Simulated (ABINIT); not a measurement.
# Diamond (Fd-3m, 2 atoms a cell): a self-consistent loop beyond G0W0, cycle by cycle

How far does self-consistency move the gap of Diamond (Fd-3m, 2 atoms a cell)?

Calculated with ABINIT 10.8.3; PBE and many-body steps on it, plane waves.

**The experiments to reproduce.**

- Gap 5.47 eV: experimental band gap used as input; bulk crystal (quoted in “Enhanced Electron Emission Performance and Air‐Surface Stability in ScO‐Terminated Diamond for Thermionic Energy Converters”, 2024, pmc:11600692).

- Gap 5.5 eV: band gap, experimental literature value; bulk crystal (quoted in “Fermi level pinning by defects can explain the large reported carbon 1s binding energy variations in diamond”, 2019, arxiv:1902.02958).

This is a report of a sequence of runs, with most program output left out.

### 1. Starting point

It takes space group Fd-3m (No. 227, cubic). The conventional cell has a = 3.567 Å, b = 3.567 Å, c = 3.567 Å, α = 90.00°, β = 90.00°, γ = 90.00°. C has 4 C at 1.54 Å nearest.

The cell and positions come from the Crystallography Open Database and are kept as given unless a step says otherwise.

### 2. Empty states on the mesh, 6×6×6 mesh, 64 bands

This step: ABINIT 10.8.3; DFT, PBE, plane waves, norm-conserving pseudopotentials.

The sums over transitions need many empty states on a uniform mesh; this step solves for them.

Input file run.abi:

```
acell 3*1.0 Angstrom
rprim 
  -0.000000000000 1.783370000000 1.783370000000
  1.783370000000 -0.000000000000 1.783370000000
  1.783370000000 1.783370000000 0.000000000000
ntypat 1
znucl 6
natom 2
typat 1 1
xred 
  0.000000000000 0.000000000000 -0.000000000000
  0.250000000000 0.250000000000 0.250000000000
pp_dirpath "pseudos"
pseudos "C.upf"
ecut 37
ngkpt 6 6 6
nshiftk 1
shiftk 0 0 0
kptopt 1
chksymbreak 0
irdden 1
istwfk *1
nband 64
prtvol 0
optdriver 6
gwr_task "HDIAGO"
paral_kgb 0
occopt 1
indata_prefix "in"
outdata_prefix "out"
tmpdata_prefix "tmp"
```

Started as:

```bash
> OMP_NUM_THREADS=1 mpirun -n 4 abinit run.abi > log
```

Elapsed: 4.2 s, on 4 MPI ranks of Arm Neoverse V2, shared host; peak memory 0.39 GiB; 16 s of CPU time.

This step gave:

```
gap                                                           : 4.207 eV
k of the valence top                                          : 0, 0, 0
k of the conduction bottom                                    : 0.3333, 0.3333, 0
least direct gap                                              : 5.626 eV
k points computed                                             : 16
lowest point of the top converged band, above the valence top : 121.9261 eV
```

On this mesh the gap is 4.207 eV.

The density comes from a self-consistent run that is not shown.

### 3. Screening, 6×6×6 mesh, 56 bands, screening to 217.7 eV

The RPA dielectric matrix is built and inverted for each q.

This step: RPA screening on PBE, plane waves, norm-conserving pseudopotentials.

run.abi, as its differences from that of step 2:

```diff
@@ -20,10 +20,11 @@
 chksymbreak 0
-irdden 1
 istwfk *1
-nband 64
-prtvol 0
-optdriver 6
-gwr_task "HDIAGO"
-paral_kgb 0
 occopt 1
+irdwfk 1
+optdriver 3
+nband 56
+ecuteps 8
+inclvkb 2
+awtr 1
+symchi 1
 indata_prefix "in"
```

It took 6.6 s on 4 MPI ranks; peak memory 0.42 GiB; 26 s of CPU time.

This step gave:

```
ε∞ with local fields, on this mesh, along the program's q direction : 5.755
the same without local fields                                       : 6.186
plasma frequency                                                    : 31.18 eV
plane waves in the screening matrix                                 : 65
```

Local fields lower ε∞ by 7 %. On a Γ-centred mesh this coarse the value itself is usually too large, while a short band sum pulls it down.

### 4. G0W0

The self-energy is evaluated for the states that the input lists, and the levels follow from it, in one-shot runs by the linearised quasiparticle equation.

This step: G0W0 on PBE, plane waves, norm-conserving pseudopotentials.

run.abi, as its differences from that of step 3:

```diff
@@ -23,8 +23,17 @@
 irdwfk 1
-optdriver 3
+optdriver 4
 nband 56
+gwcalctyp 0
+ecutsigx 37
+symsigma 1
+nkptgw 2
+kptgw 
+  0.0000000000 0.0000000000 0.0000000000
+  0.3333333333 0.3333333333 0.0000000000
+bdgw 
+  2 7
+  3 6
 ecuteps 8
-inclvkb 2
-awtr 1
-symchi 1
+irdscr 1
+ppmodel 1
 indata_prefix "in"
```

Elapsed: 2.3 s, on 4 MPI ranks; peak memory 0.12 GiB.

This step gave:

| Item | Value |
| --- | --- |
| G0W0 gap on the points computed | 5.481 eV |
| starting gap on the mesh | 4.207 eV |
| k of the valence top | 0, 0, 0 |
| k of the conduction bottom | 0.3333, 0.3333, 0 |
| Z at the valence top | 0.831 |
| Z at the conduction bottom | 0.841 |
| least direct G0W0 gap on the computed points | 7.357 eV |

The gap on the mesh goes from 4.21 eV to 5.48 eV, a correction of +1.27 eV.

### 5. Self-consistent COHSEX, cycle 1

This step: self-consistent COHSEX on PBE, plane waves, norm-conserving pseudopotentials.

run.abi, as its differences from that of step 4:

```diff
@@ -25,15 +25,43 @@
 nband 56
-gwcalctyp 0
+gwcalctyp 27
 ecutsigx 37
-symsigma 1
-nkptgw 2
+symsigma 0
+nkptgw 16
 kptgw 
   0.0000000000 0.0000000000 0.0000000000
+  0.1666666667 0.0000000000 0.0000000000
+  0.3333333333 0.0000000000 0.0000000000
+  0.5000000000 0.0000000000 0.0000000000
+  0.1666666667 0.1666666667 0.0000000000
+  0.3333333333 0.1666666667 0.0000000000
+  0.5000000000 0.1666666667 0.0000000000
+  -0.3333333333 0.1666666667 0.0000000000
+  -0.1666666667 0.1666666667 0.0000000000
   0.3333333333 0.3333333333 0.0000000000
+  0.5000000000 0.3333333333 0.0000000000
+  -0.3333333333 0.3333333333 0.0000000000
+  0.5000000000 0.5000000000 0.0000000000
+  0.5000000000 0.3333333333 0.1666666667
+  -0.3333333333 0.3333333333 0.1666666667
+  -0.3333333333 0.5000000000 0.1666666667
 bdgw 
-  2 7
-  3 6
+  1 14
+  1 14
+  1 14
+  1 14
+  1 14
+  1 14
+  1 14
+  1 14
+  1 14
+  1 14
+  1 14
+  1 14
+  1 14
+  1 14
+  1 14
+  1 14
 ecuteps 8
 irdscr 1
-ppmodel 1
+rhoqpmix 0.3
 indata_prefix "in"
```

Wall time 29 s (4 MPI ranks); peak memory 0.85 GiB; 2 min of CPU time.

Numbers from this step:

```yaml
quasiparticle_gap_on_the_mesh: 6.364 eV
gap_of_the_density_functional_on_the_mesh: 4.207 eV
k_of_the_valence_top: 0, 0, 0
k_of_the_conduction_bottom: 0.3333, 0.3333, 0
z_at_the_valence_top: 1
z_at_the_conduction_bottom: 1
least_direct_quasiparticle_gap_on_the_computed_points: 8.061 eV
```

Against G0W0 in ABINIT (6×6×6 mesh, 56 bands, screening to 217.7 eV, Godby-Needs plasmon pole), the gap moves by +0.883 eV.

### 6. Screening, 6×6×6 mesh, 56 bands, screening to 217.7 eV

This step: RPA screening on PBE, plane waves, norm-conserving pseudopotentials.

Input file run.abi:

```
acell 3*1.0 Angstrom
rprim 
  -0.000000000000 1.783370000000 1.783370000000
  1.783370000000 -0.000000000000 1.783370000000
  1.783370000000 1.783370000000 0.000000000000
ntypat 1
znucl 6
natom 2
typat 1 1
xred 
  0.000000000000 0.000000000000 -0.000000000000
  0.250000000000 0.250000000000 0.250000000000
pp_dirpath "pseudos"
pseudos "C.upf"
ecut 37
ngkpt 6 6 6
nshiftk 1
shiftk 0 0 0
kptopt 1
chksymbreak 0
istwfk *1
occopt 1
irdwfk 1
optdriver 3
nband 56
ecuteps 8
inclvkb 2
awtr 1
symchi 1
gwcalctyp 27
nfreqre 1
nfreqim 0
mbpt_sciss 2.761 eV
nqptdm 1
qptdm 
  0 0 0
indata_prefix "in"
outdata_prefix "out"
tmpdata_prefix "tmp"
```

Run time: 1.5 s. Hardware: 4 MPI ranks; peak memory 0.11 GiB; 5.5 s of CPU time.

Numbers from this step:

* ε∞ with local fields, on this mesh, along the program's q direction: 4.835
* the same without local fields: 5.133
* plasma frequency: 31.18 eV
* plane waves in the screening matrix: 65

This screening uses the functional's bands under a rigid shift, the mean opening of the cycle before.

### 7. Screening, 6×6×6 mesh, 56 bands, screening to 217.7 eV

This step: RPA screening on PBE from quasiparticle energies and orbitals, plane waves, norm-conserving pseudopotentials.

run.abi, as its differences from that of step 6:

```diff
@@ -32,6 +32,20 @@
 nfreqim 0
-mbpt_sciss 2.761 eV
-nqptdm 1
+irdqps 1
+nqptdm 15
 qptdm 
-  0 0 0
+  0.1666666667 0.0000000000 0.0000000000
+  0.3333333333 0.0000000000 0.0000000000
+  0.5000000000 0.0000000000 0.0000000000
+  0.1666666667 0.1666666667 0.0000000000
+  0.3333333333 0.1666666667 0.0000000000
+  0.5000000000 0.1666666667 0.0000000000
+  -0.3333333333 0.1666666667 0.0000000000
+  -0.1666666667 0.1666666667 0.0000000000
+  0.3333333333 0.3333333333 0.0000000000
+  0.5000000000 0.3333333333 0.0000000000
+  -0.3333333333 0.3333333333 0.0000000000
+  0.5000000000 0.5000000000 0.0000000000
+  0.5000000000 0.3333333333 0.1666666667
+  -0.3333333333 0.3333333333 0.1666666667
+  -0.3333333333 0.5000000000 0.1666666667
 indata_prefix "in"
```

Input file mrgscr.stdin:

```
2
merged
q0_SCR
out_SCR
1
```

Started as:

```bash
> OMP_NUM_THREADS=1 mpirun -n 4 abinit run.abi > log; mrgscr < mrgscr.stdin
```

Wall time 6.2 s (4 MPI ranks); peak memory 0.42 GiB.

This step gave:

```
plasma frequency                    : 31.18 eV
plane waves in the screening matrix : 65
```

This screening reads the quasiparticle levels of the cycle before.

### 8. Self-consistent COHSEX, cycle 2

The corrected levels of the last cycle go back in.

This step: self-consistent COHSEX on PBE, plane waves, norm-conserving pseudopotentials.

run.abi, as its differences from that of step 7:

```diff
@@ -23,14 +23,10 @@
 irdwfk 1
-optdriver 3
+optdriver 4
 nband 56
-ecuteps 8
-inclvkb 2
-awtr 1
-symchi 1
 gwcalctyp 27
-nfreqre 1
-nfreqim 0
-irdqps 1
-nqptdm 15
-qptdm 
+ecutsigx 37
+symsigma 0
+nkptgw 16
+kptgw 
+  0.0000000000 0.0000000000 0.0000000000
   0.1666666667 0.0000000000 0.0000000000
@@ -50,2 +46,23 @@
   -0.3333333333 0.5000000000 0.1666666667
+bdgw 
+  1 14
+  1 14
+  1 14
+  1 14
+  1 14
+  1 14
+  1 14
+  1 14
+  1 14
+  1 14
+  1 14
+  1 14
+  1 14
+  1 14
+  1 14
+  1 14
+ecuteps 8
+irdscr 1
+irdqps 1
+rhoqpmix 0.3
 indata_prefix "in"
```

Started as:

```bash
> OMP_NUM_THREADS=1 mpirun -n 4 abinit run.abi > log
```

It took 29 s on 4 MPI ranks; peak memory 0.85 GiB.

This step gave:

* quasiparticle gap on the mesh: 6.733 eV
* gap of the density functional on the mesh: 4.207 eV
* k of the valence top: 0, 0, 0
* k of the conduction bottom: 0.3333, 0.3333, 0
* least direct quasiparticle gap on the computed points: 8.476 eV

Against the cycle before, the gap moves by +0.369 eV.

### 9. Screening, 6×6×6 mesh, 56 bands, screening to 217.7 eV

This step: RPA screening on PBE, plane waves, norm-conserving pseudopotentials.

Input file run.abi:

```
acell 3*1.0 Angstrom
rprim 
  -0.000000000000 1.783370000000 1.783370000000
  1.783370000000 -0.000000000000 1.783370000000
  1.783370000000 1.783370000000 0.000000000000
ntypat 1
znucl 6
natom 2
typat 1 1
xred 
  0.000000000000 0.000000000000 -0.000000000000
  0.250000000000 0.250000000000 0.250000000000
pp_dirpath "pseudos"
pseudos "C.upf"
ecut 37
ngkpt 6 6 6
nshiftk 1
shiftk 0 0 0
kptopt 1
chksymbreak 0
istwfk *1
occopt 1
irdwfk 1
optdriver 3
nband 56
ecuteps 8
inclvkb 2
awtr 1
symchi 1
gwcalctyp 27
nfreqre 1
nfreqim 0
mbpt_sciss 3.205 eV
nqptdm 1
qptdm 
  0 0 0
indata_prefix "in"
outdata_prefix "out"
tmpdata_prefix "tmp"
```

Run time: 1.5 s. Hardware: 4 MPI ranks; peak memory 0.11 GiB.

This step gave:

| Quantity | Value |
| --- | --- |
| ε∞ with local fields, on this mesh, along the program's q direction | 4.722 |
| the same without local fields | 5.005 |
| plasma frequency | 31.18 eV |
| plane waves in the screening matrix | 65 |

This screening uses the functional's bands under a rigid shift, the mean opening of the cycle before.

### 10. Screening, 6×6×6 mesh, 56 bands, screening to 217.7 eV

This step: RPA screening on PBE from quasiparticle energies and orbitals, plane waves, norm-conserving pseudopotentials.

run.abi, as its differences from that of step 9:

```diff
@@ -32,6 +32,20 @@
 nfreqim 0
-mbpt_sciss 3.205 eV
-nqptdm 1
+irdqps 1
+nqptdm 15
 qptdm 
-  0 0 0
+  0.1666666667 0.0000000000 0.0000000000
+  0.3333333333 0.0000000000 0.0000000000
+  0.5000000000 0.0000000000 0.0000000000
+  0.1666666667 0.1666666667 0.0000000000
+  0.3333333333 0.1666666667 0.0000000000
+  0.5000000000 0.1666666667 0.0000000000
+  -0.3333333333 0.1666666667 0.0000000000
+  -0.1666666667 0.1666666667 0.0000000000
+  0.3333333333 0.3333333333 0.0000000000
+  0.5000000000 0.3333333333 0.0000000000
+  -0.3333333333 0.3333333333 0.0000000000
+  0.5000000000 0.5000000000 0.0000000000
+  0.5000000000 0.3333333333 0.1666666667
+  -0.3333333333 0.3333333333 0.1666666667
+  -0.3333333333 0.5000000000 0.1666666667
 indata_prefix "in"
```

mrgscr.stdin is that of step 7.

Started as:

```bash
> OMP_NUM_THREADS=1 mpirun -n 4 abinit run.abi > log; mrgscr < mrgscr.stdin
```

Run time: 6.2 s. Hardware: 4 MPI ranks; peak memory 0.42 GiB.

Numbers from this step:

* plasma frequency: 31.18 eV
* plane waves in the screening matrix: 65

This screening reads the quasiparticle levels of the cycle before.

### 11. Self-consistent COHSEX, cycle 3

This step: self-consistent COHSEX on PBE, plane waves, norm-conserving pseudopotentials.

run.abi, as its differences from that of step 10:

```diff
@@ -23,14 +23,10 @@
 irdwfk 1
-optdriver 3
+optdriver 4
 nband 56
-ecuteps 8
-inclvkb 2
-awtr 1
-symchi 1
 gwcalctyp 27
-nfreqre 1
-nfreqim 0
-irdqps 1
-nqptdm 15
-qptdm 
+ecutsigx 37
+symsigma 0
+nkptgw 16
+kptgw 
+  0.0000000000 0.0000000000 0.0000000000
   0.1666666667 0.0000000000 0.0000000000
@@ -50,2 +46,23 @@
   -0.3333333333 0.5000000000 0.1666666667
+bdgw 
+  1 14
+  1 14
+  1 14
+  1 14
+  1 14
+  1 14
+  1 14
+  1 14
+  1 14
+  1 14
+  1 14
+  1 14
+  1 14
+  1 14
+  1 14
+  1 14
+ecuteps 8
+irdscr 1
+irdqps 1
+rhoqpmix 0.3
 indata_prefix "in"
```

Started as:

```bash
> OMP_NUM_THREADS=1 mpirun -n 4 abinit run.abi > log
```

It took 29 s on 4 MPI ranks; peak memory 0.85 GiB; 2 min of CPU time.

Numbers from this step:

- quasiparticle gap on the mesh: 6.779 eV
- gap of the density functional on the mesh: 4.207 eV
- k of the valence top: 0, 0, 0
- k of the conduction bottom: 0.3333, 0.3333, 0
- least direct quasiparticle gap on the computed points: 8.536 eV

Against the cycle before, the gap moves by +0.046 eV.

### 12. Screening, 6×6×6 mesh, 56 bands, screening to 217.7 eV

This step: RPA screening on PBE, plane waves, norm-conserving pseudopotentials.

Input file run.abi:

```
acell 3*1.0 Angstrom
rprim 
  -0.000000000000 1.783370000000 1.783370000000
  1.783370000000 -0.000000000000 1.783370000000
  1.783370000000 1.783370000000 0.000000000000
ntypat 1
znucl 6
natom 2
typat 1 1
xred 
  0.000000000000 0.000000000000 -0.000000000000
  0.250000000000 0.250000000000 0.250000000000
pp_dirpath "pseudos"
pseudos "C.upf"
ecut 37
ngkpt 6 6 6
nshiftk 1
shiftk 0 0 0
kptopt 1
chksymbreak 0
istwfk *1
occopt 1
irdwfk 1
optdriver 3
nband 56
ecuteps 8
inclvkb 2
awtr 1
symchi 1
gwcalctyp 27
nfreqre 1
nfreqim 0
mbpt_sciss 3.266 eV
nqptdm 1
qptdm 
  0 0 0
indata_prefix "in"
outdata_prefix "out"
tmpdata_prefix "tmp"
```

Run time: 1.5 s. Hardware: 4 MPI ranks; peak memory 0.11 GiB; 5.4 s of CPU time.

Numbers from this step:

```
ε∞ with local fields, on this mesh, along the program's q direction : 4.707
the same without local fields                                       : 4.988
plasma frequency                                                    : 31.18 eV
plane waves in the screening matrix                                 : 65
```

This screening uses the functional's bands under a rigid shift, the mean opening of the cycle before.

### 13. Screening, 6×6×6 mesh, 56 bands, screening to 217.7 eV

This step: RPA screening on PBE from quasiparticle energies and orbitals, plane waves, norm-conserving pseudopotentials.

run.abi, as its differences from that of step 12:

```diff
@@ -32,6 +32,20 @@
 nfreqim 0
-mbpt_sciss 3.266 eV
-nqptdm 1
+irdqps 1
+nqptdm 15
 qptdm 
-  0 0 0
+  0.1666666667 0.0000000000 0.0000000000
+  0.3333333333 0.0000000000 0.0000000000
+  0.5000000000 0.0000000000 0.0000000000
+  0.1666666667 0.1666666667 0.0000000000
+  0.3333333333 0.1666666667 0.0000000000
+  0.5000000000 0.1666666667 0.0000000000
+  -0.3333333333 0.1666666667 0.0000000000
+  -0.1666666667 0.1666666667 0.0000000000
+  0.3333333333 0.3333333333 0.0000000000
+  0.5000000000 0.3333333333 0.0000000000
+  -0.3333333333 0.3333333333 0.0000000000
+  0.5000000000 0.5000000000 0.0000000000
+  0.5000000000 0.3333333333 0.1666666667
+  -0.3333333333 0.3333333333 0.1666666667
+  -0.3333333333 0.5000000000 0.1666666667
 indata_prefix "in"
```

mrgscr.stdin is that of step 10.

Started as:

```bash
> OMP_NUM_THREADS=1 mpirun -n 4 abinit run.abi > log; mrgscr < mrgscr.stdin
```

Wall time 6.2 s (4 MPI ranks); peak memory 0.42 GiB; 24 s of CPU time.

Numbers from this step:

* plasma frequency: 31.18 eV
* plane waves in the screening matrix: 65

This screening reads the quasiparticle levels of the cycle before.

(Continued in part 2 of 2.)

[Paths, hosts, dates, memory and timing lines, banners, echoed tables and standing remarks are left out of the program output.]

[Logs are printed without paths, hosts, clocks, repeated set-up lines and the standing remarks that a program may print on its own settings, such as how far it seeks lower states.]

[Runs of the session that timed out or met a known fault of the program may be left out.]

[Hosts, paths, dates, database ids (printed as entryN), source tags and the programs' standing remarks are cut or masked in the printed files.]

[G0W0 gaps are taken among the corrected bands and points alone; a level outside them can change the order at an edge.]

[Where the unnamed code stands beside ABINIT at settings called matched, ABINIT's density can come from a denser mesh and the files from another edition; pairs whose starting gaps differed by over 0.03 eV were left out, so agreement reads better than it is.]
